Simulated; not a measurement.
# Ge_Zn (−1) in a 54-atom cell of ZnS (F-43m)

Aim: the structure, spin and electronic states of Ge_Zn in ZnS (F-43m) with charge −1. The model is a cell of 54 host atoms with 1 Zn taken out and 1 Ge put in.

Method: plane-wave PAW DFT, r2SCAN; relaxation and single points of a defect supercell at fixed charge in a uniform background.

### 1. Set-up

The cell holds 54 atoms: 26 Zn, 27 S and 1 Ge. Its edges and angles: a = 11.435 Å, b = 11.435 Å, c = 11.435 Å, α = 60.0°, β = 60.0°, γ = 60.0°. It derives from ZnS (space group F-43m). Nearest the centre at fractional (0.667, 0.333, 0.667): Ge47 at 0.00 Å, S22 at 2.33 Å, S40 at 2.33 Å, S24 at 2.33 Å, S28 at 2.33 Å, Zn11 at 3.81 Å, Zn51 at 3.81 Å, Zn43 at 3.81 Å. The cell carries charge −1.

As a file:

```xyz
54
Lattice="0.0000 8.0855 8.0855 8.0855 0.0000 8.0855 8.0855 8.0855 0.0000" Properties=species:S:1:pos:R:3 pbc="T T T"
Zn    0.0000    0.0000    0.0000
S     4.0427    4.0427    4.0427
Zn    2.6952    2.6952    0.0000
S     6.7379    6.7379    4.0427
Zn    5.3903    5.3903    0.0000
S     9.4331    9.4331    4.0427
Zn    2.6952    0.0000    2.6952
S     6.7379    4.0427    6.7379
Zn    5.3903    2.6952    2.6952
S     9.4331    6.7379    6.7379
Zn    8.0855    5.3903    2.6952
S    12.1282    9.4331    6.7379
Zn    5.3903    0.0000    5.3903
S     9.4331    4.0427    9.4331
Zn    8.0855    2.6952    5.3903
S    12.1282    6.7379    9.4331
Zn   10.7806    5.3903    5.3903
S    14.8234    9.4331    9.4331
Zn    0.0000    2.6952    2.6952
S     4.0427    6.7379    6.7379
Zn    2.6952    5.3903    2.6952
S     6.7379    9.4331    6.7379
Zn    5.3903    8.0855    2.6952
S     9.4331   12.1282    6.7379
Zn    2.6952    2.6952    5.3903
S     6.7379    6.7379    9.4331
Zn    5.3903    5.3903    5.3903
S     9.4331    9.4331    9.4331
Zn    8.0855    8.0855    5.3903
S    12.1282   12.1282    9.4331
Zn    5.3903    2.6952    8.0855
S     9.4331    6.7379   12.1282
Zn    8.0855    5.3903    8.0855
S    12.1282    9.4331   12.1282
Zn   10.7806    8.0855    8.0855
S    14.8234   12.1282   12.1282
Zn    0.0000    5.3903    5.3903
S     4.0427    9.4331    9.4331
Zn    2.6952    8.0855    5.3903
S     6.7379   12.1282    9.4331
Zn    5.3903   10.7806    5.3903
S     9.4331   14.8234    9.4331
Zn    2.6952    5.3903    8.0855
S     6.7379    9.4331   12.1282
Zn    5.3903    8.0855    8.0855
S     9.4331   12.1282   12.1282
Ge    8.0855   10.7806    8.0855
S    12.1282   14.8234   12.1282
Zn    5.3903    5.3903   10.7806
S     9.4331    9.4331   14.8234
Zn    8.0855    8.0855   10.7806
S    12.1282   12.1282   14.8234
Zn   10.7806   10.7806   10.7806
S    14.8234   14.8234   14.8234
```

The host's dielectric constants go in as inputs: 6.09 for the electrons alone, 9.21 with the ions, computed on the host (DFPT, PBEsol, on the r2SCAN cell), and a cell off the functional's own equilibrium shifts the ionic part.

The cell's shortest repeat is 11.4 Å.

Spin is on, and the cell's moment is fixed at 1 μB.

### 2. Relaxation, r2SCAN

Each atom starts 0.05 Å or so off its site in a random direction: a symmetric start keeps its symmetry, and would miss off-centre moves and Jahn–Teller distortions. Forces are taken at one point at (¼, ¼, ¼). The cell holds 1 electron more than the neutral one, with a uniform background that keeps it neutral on the whole. The electron count is odd, so at least one spin is unpaired; this run locks the moment at 1 μB.

Input file qm1_M1.relax/input.yaml:

```yaml
crystal:
  lattice:
    - [0.0, 2.69516123, 2.69516123]
    - [2.69516123, 0.0, 2.69516123]
    - [2.69516123, 2.69516123, 0.0]
  atoms:
    - { symbol: Zn, position: [0.0, 0.0, 0.0] }
    - { symbol: S, position: [0.75, 0.75, 0.75] }
  supercell: [3, 3, 3]
  defects: [{ substitution: { at: 46, symbol: Ge } }]
total_charge: -1
basis:
  ecutwfc: 500
  xc_grid: 2
hamiltonian:
  xc: r2scan
  pseudopotentials: { kind: paw, paw: { folder: soft_1 } }
kpoints:
  mp_grid: { grid: [1, 1, 1], shift: [0.25, 0.25, 0.25] }
magnetization:
  spin_polarized: true
  initial_magnetization: 1
  spin_locking: { lock_magnetization: hard }
scf:
  occupations: { method: fixed }
  max_iter: 100
output:
  forces: true
  charged_corrections: { epsilon: 6.09, static_epsilon: 9.21 }
relax:
  f_tol: 0.02
  max_steps: 80
  random_displacement: { amplitude: 0.05, seed: 1446 }
checkpoint:
  write: "../qm1_M1.relax.run"
  compress: false
  write_wavefunctions: true
  write_every: 100000
```

On the command line:

```bash
$ dft run input.yaml --threads 4 --pin off --max-ram 15073MiB --backend cpu --events-out ev --progress --plain --runs-dir out
```

Numbers of over 12 decimals in the logs are rounded to 6 here.

What it wrote:

```text
[... repeated set-up lines and file paths are left out, and long positions are rounded to six places ...]
Warning: This run holds its total moment fixed (magnetization.spin_locking.lock_magnetization: hard) and mixes its density by anderson or broyden (scf.mixing.algorithm, typed or taken by auto). [...]
Engine: dft, aarch64-unknown-linux-gnu
Pseudopotentials: kind: paw
Pseudopotential: Zn, paw, valence charge 12, recommended cutoff 500 eV (meta_gga), soft_1/Zn.paw
Pseudopotential: S, paw, valence charge 6, recommended cutoff 500 eV (meta_gga), soft_1/S.paw
Pseudopotential: Ge, paw, valence charge 14, recommended cutoff 500 eV (meta_gga), soft_1/Ge.paw
Functional definition: r2SCAN
  parameter k0 = 0.174
  parameter k1 = 0.065
  parameter a1 = 4.9479
  exchange = r2scan_x(k0 = k0, k1 = k1, a1 = a1)
  correlation = r2scan_c
Crystal: 54 atoms, lattice volume = 1057.178 Å³
Basis set: ecut = 500 eV, 26813 PW (Γ), exchange–correlation on 180×180×180 points (8 copies of the dense FFT grid, shifted against one another)
Bands: 299, of which v1, the nominal top of the filled ones, is band 245 counted from 1 (244 counted from 0)
Symmetry: 1 space group operations
k-points: 1
Non-local potential: Zn, projectors of the file, l = 0: 2, l = 1: 2, l = 2: 3, l = 3: 1
Non-local potential: S, projectors of the file, l = 0: 2, l = 1: 2, l = 2: 1
Non-local potential: Ge, projectors of the file, l = 0: 2, l = 1: 2, l = 2: 3, l = 3: 1
PAW form: soft (Blöchl's): semilocal exchange-correlation on the pseudo side does not see the compensation charge
PAW frozen core: Zn, regenerated for the run's functional (the file was generated under x = pbe(κ = 0.804, μ = 0.219515), c = pbe(β = 0.066725))
PAW frozen core: S, regenerated for the run's functional (the file was generated under x = pbe(κ = 0.804, μ = 0.219515), c = pbe(β = 0.066725))
PAW frozen core: Ge, regenerated for the run's functional (the file was generated under x = pbe(κ = 0.804, μ = 0.219515), c = pbe(β = 0.066725))
PAW one-centre angular grid: Zn, 590 points (default); XC on 160 Gauss nodes
PAW one-centre angular grid: S, 302 points (default); XC on 160 Gauss nodes
PAW one-centre angular grid: Ge, 590 points (default); XC on 160 Gauss nodes
Initial density: superposition of atomic densities (chi_scale 0.1, normalization cell, long waves kept (reshape's long-wave potential 0.17 eV rms))
Starting moments: Σ|m| = 1 μB on 54 of 54 sites
Initial wavefunctions: pseudopotential atomic-orbital guess
Functional: x = r2scan, c = r2scan; τ floored in thin density (d = 2e-4 eV/Å³)
SCF iter   1: F=—  HF=-115265.845580 eV  |F-HF|=—  |Δ(HF+E_count)|=         —  Δρ=2.43e-2 (↑2.22e-2 ↓2.43e-2)  dr2=1.54e1  dr2_τ=1.09e-1  dr2_m=1.86e-2  M=1.000 μB ∫|m|=1.011 μB  β_m=1.20  ethr=3.10e-3  ⟨swp⟩=5.0  Hψ=2200  notcnv=0  defer=92
preconditioner: auto → Resta (q_TF=auto, 2.399 Å⁻¹)  ε∞=5.4  [insulator: Δε(μ)=0.604 eV  Ē_g=12.107 eV  n_scr=258 (ndim 8)  ℏωp=25.3 eV  f_vac=0.000  ε∞_Penn≈5.4]
spin=Collinear: Resta preconditioning applied to the charge; magnetization (m = ρ↑ − ρ↓) channel mixes plain (no charge-response kernel on spin).
SCF iter   2: F=—  HF=-115265.005474 eV  |F-HF|=—  |Δ(HF+E_count)|=   8.40e-1  Δρ=1.43e-2 (↑1.43e-2 ↓1.42e-2)  dr2=6.58e0  dr2_τ=1.03e-2  dr2_m=4.98e-4  M=1.000 μB ∫|m|=1.063 μB  β_m=1.20  ethr=3.10e-3  ⟨swp⟩=3.0  Hψ=1086  notcnv=0  defer=100  κ⁻¹=1.0e0(r=1)
SCF iter   3: F=—  HF=-115264.807059 eV  |F-HF|=—  |Δ(HF+E_count)|=   1.98e-1  Δρ=5.20e-3 (↑5.20e-3 ↓5.18e-3)  dr2=1.02e0  dr2_τ=2.80e-3  dr2_m=1.47e-3  M=1.000 μB ∫|m|=1.093 μB  β_m=1.20  ethr=1.35e-3  ⟨swp⟩=4.0  Hψ=986  notcnv=0  defer=104  κ⁻¹=3.9e-2(r=2)
SCF iter   4: F=—  HF=-115264.813467 eV  |F-HF|=—  |Δ(HF+E_count)|=   6.41e-3  Δρ=2.07e-3 (↑1.84e-3 ↓2.07e-3)  dr2=1.37e-1  dr2_τ=7.05e-4  dr2_m=1.35e-3  M=1.000 μB ∫|m|=1.087 μB  β_m=1.20  ethr=2.09e-4  ⟨swp⟩=4.0  Hψ=1155  notcnv=0  defer=104  κ⁻¹=9.0e-3(r=3)
SCF iter   5: F=—  HF=-115264.842109 eV  |F-HF|=—  |Δ(HF+E_count)|=   2.86e-2  Δρ=1.25e-3 (↑1.25e-3 ↓1.16e-3)  dr2=5.33e-2  dr2_τ=2.03e-4  dr2_m=1.55e-4  M=1.000 μB ∫|m|=1.089 μB  β_m=1.20  ethr=2.80e-5  ⟨swp⟩=2.0  Hψ=506  notcnv=0  defer=105  κ⁻¹=2.9e-3(r=4)
SCF iter   6: F=—  HF=-115264.851605 eV  |F-HF|=—  |Δ(HF+E_count)|=   9.50e-3  Δρ=4.58e-4 (↑3.78e-4 ↓4.58e-4)  dr2=5.49e-3  dr2_τ=3.84e-5  dr2_m=5.85e-5  M=1.000 μB ∫|m|=1.092 μB  β_m=1.20  ethr=1.09e-5  ⟨swp⟩=3.0  Hψ=931  notcnv=0  defer=105  κ⁻¹=3.4e-4(r=5)
SCF iter   7: F=—  HF=-115264.852216 eV  |F-HF|=—  |Δ(HF+E_count)|=   6.11e-4  Δρ=3.45e-4 (↑3.45e-4 ↓3.30e-4)  dr2=3.14e-3  dr2_τ=1.58e-5  dr2_m=2.44e-6  M=1.000 μB ∫|m|=1.091 μB  β_m=1.20  ethr=1.12e-6  ⟨swp⟩=1.0  Hψ=598  notcnv=0  defer=105  κ⁻¹=5.1e-5(r=6)
SCF iter   8: F=—  HF=-115264.852920 eV  |F-HF|=—  |Δ(HF+E_count)|=   7.04e-4  Δρ=8.62e-5 (↑8.62e-5 ↓8.35e-5)  dr2=2.34e-4  dr2_τ=1.63e-6  dr2_m=7.52e-7  M=1.000 μB ∫|m|=1.090 μB  β_m=1.20  ethr=6.43e-7  ⟨swp⟩=2.0  Hψ=992  notcnv=0  defer=105  κ⁻¹=3.4e-6(r=7)
SCF iter   9: F=—  HF=-115264.853005 eV  |F-HF|=—  |Δ(HF+E_count)|=   8.58e-5  Δρ=8.14e-5 (↑8.14e-5 ↓8.13e-5)  dr2=1.48e-4  dr2_τ=5.80e-7  dr2_m=1.28e-7  M=1.000 μB ∫|m|=1.090 μB  β_m=1.20  ethr=4.79e-8  ⟨swp⟩=2.0  Hψ=988  notcnv=0  defer=105  κ⁻¹=1.7e-6(r=8)
SCF iter  10: F=—  HF=-115264.853027 eV  |F-HF|=—  |Δ(HF+E_count)|=   2.20e-5  Δρ=2.24e-5 (↑2.24e-5 ↓2.12e-5)  dr2=1.55e-5  dr2_τ=7.06e-8  dr2_m=1.88e-7  M=1.000 μB ∫|m|=1.090 μB  β_m=1.20  ethr=3.02e-8  ⟨swp⟩=2.0  Hψ=988  notcnv=0  defer=105  κ⁻¹=9.1e-7(r=8)
SCF iter  11: F=-115264.853008 eV  HF=-115264.853009 eV  |F-HF|=1.47e-6  |Δ(HF+E_count)|=   1.81e-5  Δρ=1.12e-5 (↑1.10e-5 ↓1.12e-5)  dr2=3.58e-6  dr2_τ=2.27e-8  dr2_m=3.19e-8  M=1.000 μB ∫|m|=1.090 μB  ethr=2.04e-9  ⟨swp⟩=4.0  Hψ=1945  notcnv=0
SCF 1 converged in 11 iterations: F = -115264.853008 eV  dr2 = 3.58e-6
  greatest PAW one-centre occupation: 0.998 electrons in one spin orbital (limit 2), on the Ge atom at site 46 (counted from 0), in its partial waves of l = 2
relax step   1: F+E_penalty+E_count = -115264.85300774 eV  Δ(F+E_penalty+E_count) = +0.000e0 eV  max|allowed force component| = 1.561e0 eV/Å  Δτ_max = 0.0000 Å  (11 SCF iters, dr2 threshold 1.00e-5 eV, accepted)
[... the SCF cycles and remarks between the steps are left out from here to the last step ...]
relax step   2: F+E_penalty+E_count = -115265.97847522 eV  Δ(F+E_penalty+E_count) = -1.125e0 eV  max|allowed force component| = 7.476e-1 eV/Å  Δτ_max = 0.1475 Å  (7 SCF iters, dr2 threshold 1.00e-4 eV, accepted)
[...]
SCF iter   4: F=—  HF=-115266.711245 eV  |F-HF|=—  |Δ(HF+E_count)|=   3.16e-5  Δρ=2.10e-5 (↑2.08e-5 ↓2.10e-5)  dr2=3.24e-5  dr2_τ=5.14e-8  dr2_m=1.47e-7  M=1.000 μB ∫|m|=1.124 μB  β_m=1.20  ethr=5.61e-8  ⟨swp⟩=2.0  Hψ=931  notcnv=0  defer=98  κ⁻¹=1.0e-3(r=3)
SCF iter   5: F=—  HF=-115266.711893 eV  |F-HF|=—  |Δ(HF+E_count)|=   6.49e-4  Δρ=1.30e-5 (↑1.30e-5 ↓1.29e-5)  dr2=1.42e-5  dr2_τ=2.04e-8  dr2_m=4.45e-8  M=1.000 μB ∫|m|=1.124 μB  β_m=1.20  ethr=6.63e-9  ⟨swp⟩=2.0  Hψ=925  notcnv=0  defer=98  κ⁻¹=8.8e-4(r=4)
SCF iter   6: F=—  HF=-115266.711893 eV  |F-HF|=—  |Δ(HF+E_count)|=   4.05e-7  Δρ=5.89e-6 (↑5.02e-6 ↓5.89e-6)  dr2=1.33e-6  dr2_τ=7.17e-9  dr2_m=3.84e-8  M=1.000 μB ∫|m|=1.124 μB  β_m=1.20  ethr=2.91e-9  ⟨swp⟩=2.0  Hψ=979  notcnv=0  defer=98  κ⁻¹=1.8e-4(r=5)
SCF iter   7: F=—  HF=-115266.711893 eV  |F-HF|=—  |Δ(HF+E_count)|=   2.66e-7  Δρ=4.25e-6 (↑4.25e-6 ↓4.00e-6)  dr2=6.37e-7  dr2_τ=2.40e-9  dr2_m=3.94e-9  M=1.000 μB ∫|m|=1.124 μB  β_m=1.20  ethr=2.73e-10  ⟨swp⟩=2.0  Hψ=989  notcnv=0  defer=98  κ⁻¹=7.5e-5(r=6)
SCF iter   8: F=—  HF=-115266.711893 eV  |F-HF|=—  |Δ(HF+E_count)|=   1.72e-7  Δρ=1.57e-6 (↑1.43e-6 ↓1.57e-6)  dr2=8.79e-8  dr2_τ=3.24e-10  dr2_m=3.60e-9  M=1.000 μB ∫|m|=1.124 μB  β_m=1.20  ethr=2.04e-11  ⟨swp⟩=2.5  Hψ=2500  notcnv=0  κ⁻¹=1.4e-5(r=7)
SCF iter   9: F=-115266.711893 eV  HF=-115266.711893 eV  |F-HF|=8.28e-9  |Δ(HF+E_count)|=   6.15e-8  Δρ=9.02e-7 (↑9.02e-7 ↓8.95e-7)  dr2=3.86e-8  dr2_τ=1.02e-10  dr2_m=3.68e-10  M=1.000 μB ∫|m|=1.124 μB  ethr=1.80e-11  ⟨swp⟩=4.5  Hψ=2004  notcnv=0
SCF 11 converged in 9 iterations: F = -115266.711893 eV  dr2 = 3.86e-8
relax step  11: F+E_penalty+E_count = -115266.71189334 eV  Δ(F+E_penalty+E_count) = -1.362e-3 eV  max|allowed force component| = 5.217e-3 eV/Å  Δτ_max = 0.0093 Å  (9 SCF iters, accepted)
NSCF: frozen V_eff on 1 k-points
the band table was solved once a step of the walk had ended and its energy, with any forces and stress, was formed, with the checks that follow a solve (2635 applications of the Hamiltonian). They found nothing against the state; [...]
iter 1 solved again at ethr=7.89e-12 eV; its pass at ethr=3.10e-3 eV (dr2=3.86e-8 eV) is discarded
SCF iter   1: F=—  HF=-115266.711893 eV  |F-HF|=—  |Δ(HF+E_count)|=         —  Δρ=9.02e-7 (↑9.02e-7 ↓8.95e-7)  dr2=3.86e-8  dr2_τ=1.02e-10  dr2_m=3.69e-10  M=1.000 μB ∫|m|=1.124 μB  β_m=1.20  ethr=7.89e-12  ⟨swp⟩=1.0  Hψ=1660  notcnv=0
SCF iter   2: F=-115266.711893 eV  HF=-115266.711893 eV  |F-HF|=5.09e-9  |Δ(HF+E_count)|=   7.01e-9  Δρ=6.96e-7 (↑6.96e-7 ↓6.89e-7)  dr2=2.46e-8  dr2_τ=6.02e-11  dr2_m=4.89e-11  M=1.000 μB ∫|m|=1.124 μB  ethr=7.88e-12  ⟨swp⟩=3.0  Hψ=1520  notcnv=0
SCF 12 converged in 2 iterations: F = -115266.711893 eV  dr2 = 2.46e-8
NSCF: frozen V_eff on 1 k-points
the band table was solved once a step of the walk had ended and its energy, with any forces and stress, was formed, with the checks that follow a solve (1823 applications of the Hamiltonian). They found nothing against the state; [...]
SCF converged after 2 iterations
Stability not checked: this state was not tested for a lower state beside it, because the mixer in use, unlike msr1, does not test its closes by its own steps (another_mixer; see scf.mixing.algorithm and scf.lower_state_search)
Magnetization: 1.0000 μB (245.0000 up, 244.0000 down)
Absolute magnetization: 1.1316 μB (∫|ρ↑−ρ↓|, with the PAW one-centre terms)
Spin contamination: 0.0058 ħ² per cell (⟨S²⟩ above its minimum at these occupations)
Per-site moments (μB) at R_I (Å): [(0.00218909, 0.959125), (-0.00046734, 0.954473), (-1.175445907130795e-5, 0.962628), [... 51 left out ...]
Free energy (F): -115266.711893 eV
Harris-Foulkes:  -115266.711893 eV  (|F-HF|=5.09e-9)
Internal energy: -115266.711893 eV  (E = F + TS)
E sigma→0 (E₀):  -115266.711893 eV
Fermi energy:    8.120331 (↑ 8.120331, ↓ 6.473751) eV
--- Per-component energies (eV) ---
  E_band       = -181.852031
  E_kinetic    = 6774.707416
  E_local      = -61545.372951  (includes V_loc(G=0)·N_el)
  E_nonlocal   = 22633.833310
  E_hartree    = 23755.443226
  E_xc         = -4167.036466
  E_vxc        = -3830.109238  (∫ρ·V_xc dr)
  E_paw        = -68506.840735  (= ΣΔE_a)
  E_vpaw       = -11911.936455  (= ΣTr[D̂ρ^β])
  E_aug_tail   = 0.001815  (compensation charges beyond the density's cutoff)
  E_vtau       = 186.138412  (kinetic-family band-sum trace: ∫τ·v_τ [+ j·A + Jᵃ·Aᵃ] dr)
  E_ewald      = -34202.650009
  E_core_change = -8.797500  (= ΣΔE_core)
  E_smearing   = -0.000000  (= −TS)
  E_closure    = 0.000000  (closes the sum)
  E_deformation_potential = -11.995754  (in the stress; not in F)
  Σ components = -115266.711893   (vs F -115266.711893, Δ=0.00e0)
--- Forces (eV/Å), atoms counted from 1 ---
  atom   1  Zn     0.00043251     0.00074572    -0.00188989
  atom   2  S     -0.00088426    -0.00081095    -0.00029386
  [... 8 atoms left out ...]
  atom  11  Zn     0.00001952    -0.00242654     0.00131263
  [... 10 atoms left out ...]
  atom  22  S     -0.00164964    -0.00112433    -0.00094775
  [... 1 atom left out ...]
  atom  24  S      0.00197056     0.00248766     0.00146690
  atom  25  Zn     0.00051536     0.00182150    -0.00056349
  [... 2 atoms left out ...]
  atom  28  S      0.00367282     0.00195914     0.00152225
  [... 6 atoms left out ...]
  atom  35  Zn     0.00131072    -0.00000205    -0.00056999
  [... 4 atoms left out ...]
  atom  40  S     -0.00022682     0.00433211     0.00128687
  [... 2 atoms left out ...]
  atom  43  Zn    -0.00015070    -0.00045488    -0.00141490
  [... 3 atoms left out ...]
  atom  47  Ge    -0.00186666    -0.00179716    -0.00521576
  [... 5 atoms left out ...]
  atom  53  Zn    -0.00084176    -0.00086772     0.00017299
  [... 1 atom left out ...]
  max |Σ_I F_I| component: 1.68e-3 eV/Å
--- Charged-cell corrections in eV (Makov–Payne, q = -1.000 e, ε = 9.210) ---
  F (periodic)     = -115266.711893  (uncorrected; the corrections below are reported, never added to it)
  E_corr1          = +0.221642  (monopole, q²α_M/2εL)
  F Makov-Payne    = -115266.490251  (F + E_corr1; no measured alignment; for a localised charge, not one spread in a band: unchecked)
  no potential alignment in this run, which stands beside a crystal: run the host's input off dft write-host-input, and read the two finished runs by dft place-levels (neither reads a slab, a wire or a sheet, whose cell leaves a vacuum)
--- Band table (eV) ---
  k-point 0 ↑: bands = ["-17.5800", "-17.5800", "-17.4690", "-17.4689", [... 291 left out ...] "12.7548", "12.8397", "12.9257", "12.9259"]
  k-point 0 ↓: bands = ["-17.5663", "-17.5663", "-17.3824", "-17.3823", [... 291 left out ...] "12.7580", "12.8864", "12.9375", "12.9377"]
--- Relaxed structure (11 steps of the walk, 11 accepted, 0 SCFs on fresh bases) ---
  F+E_penalty+E_count = -115266.71189334 eV   max|allowed force component| = 5.217e-3 eV/Å
  atoms:
    - { symbol: Zn, position: [-0.000477, -0.002865, -0.000337] }
    - { symbol: S, position: [0.250384, 0.247937, 0.250636] }
    [... 8 atoms left out ...]
    - { symbol: Zn, position: [0.000610, 0.331871, 0.666572] }
    [... 10 atoms left out ...]
    - { symbol: S, position: [0.588947, 0.254449, 0.589050] }
    [... 1 atom left out ...]
    - { symbol: S, position: [0.569394, 0.234911, 0.949693] }
    - { symbol: Zn, position: [0.327024, 0.330379, 0.002893] }
    [... 2 atoms left out ...]
    - { symbol: S, position: [0.569319, 0.615217, 0.569534] }
    [... 6 atoms left out ...]
    - { symbol: Zn, position: [0.327000, 0.668248, 0.665068] }
    [... 4 atoms left out ...]
    - { symbol: S, position: [0.949437, 0.234998, 0.569702] }
    [... 2 atoms left out ...]
    - { symbol: Zn, position: [0.666458, 0.331961, 0.000456] }
    [... 3 atoms left out ...]
    - { symbol: Ge, position: [0.699499, 0.365266, 0.699749] }
    [... 5 atoms left out ...]
    - { symbol: Zn, position: [0.666416, 0.665926, 0.666599] }
    [... 1 atom left out ...]
```

Run time: 10 min. Hardware: 4 threads of Arm Neoverse V2, shared host; peak memory 5 GiB.

The steps of the relaxation:

| step | energy less that of the first step (eV) | largest force component (eV/Å) |
| --- | --- | --- |
| 1 | 0.0000 | 1.5611 |
| 2 | -1.1255 | 0.7476 |
| 3 | -1.4360 | 0.1295 |
| 4 | -1.4813 | 0.1255 |
| 5 | -1.5553 | 0.3180 |
| 6 | -1.6308 | 0.4692 |
| 7 | -1.6962 | 0.5411 |
| 8 | -1.8398 | 0.1795 |
| 9 | -1.8509 | 0.1112 |
| 10 | -1.8575 | 0.0363 |
| 11 | -1.8589 | 0.0052 |

The atoms that moved most (Å, from the sites as typed, ahead of the random displacement, the mean shift of all atoms taken out):

| atom | dx | dy | dz | length |
| --- | --- | --- | --- | --- |
| Ge47 | 0.528 | 0.526 | 0.528 | 0.913 |
| S28 | 0.149 | -0.232 | 0.148 | 0.313 |
| S24 | 0.147 | 0.148 | -0.231 | 0.311 |
| S40 | -0.229 | 0.148 | 0.148 | 0.310 |
| S22 | 0.085 | 0.085 | 0.085 | 0.147 |
| Zn29 | -0.076 | 0.058 | 0.059 | 0.112 |
| Zn41 | 0.058 | -0.076 | 0.058 | 0.112 |
| Zn45 | 0.057 | 0.057 | -0.077 | 0.112 |

The largest force component ends at 0.0052 eV/Å, within the tolerance of 0.02 eV/Å. The energy fell by 1.86 eV, counted from the randomly displaced start.

Neighbours of Ge47 at the end:

| atom | distance (Å) |
| --- | --- |
| S40 | 2.511 |
| S28 | 2.512 |
| S24 | 2.512 |
| S22 | 3.100 |
| Zn53 | 3.106 |
| Zn43 | 3.106 |
| Zn11 | 3.109 |
| S30 | 3.699 |
| S46 | 3.700 |
| S42 | 3.701 |

(Continued in part 2 of 2.)

[Logs are printed without paths, hosts, clocks, repeated set-up lines and the standing remarks that a program may print on its own settings, such as how far it seeks lower states.]

[Hosts, paths, dates, database ids (printed as entryN), source tags and the programs' standing remarks are cut or masked in the printed files.]

[A defect's name tells the site on which it was built; relaxed atoms can leave that site.]

[For some hosts the program warned that the k-mesh of the response run may be too coarse for force constants and the static dielectric constant; such warnings are not shown here.]
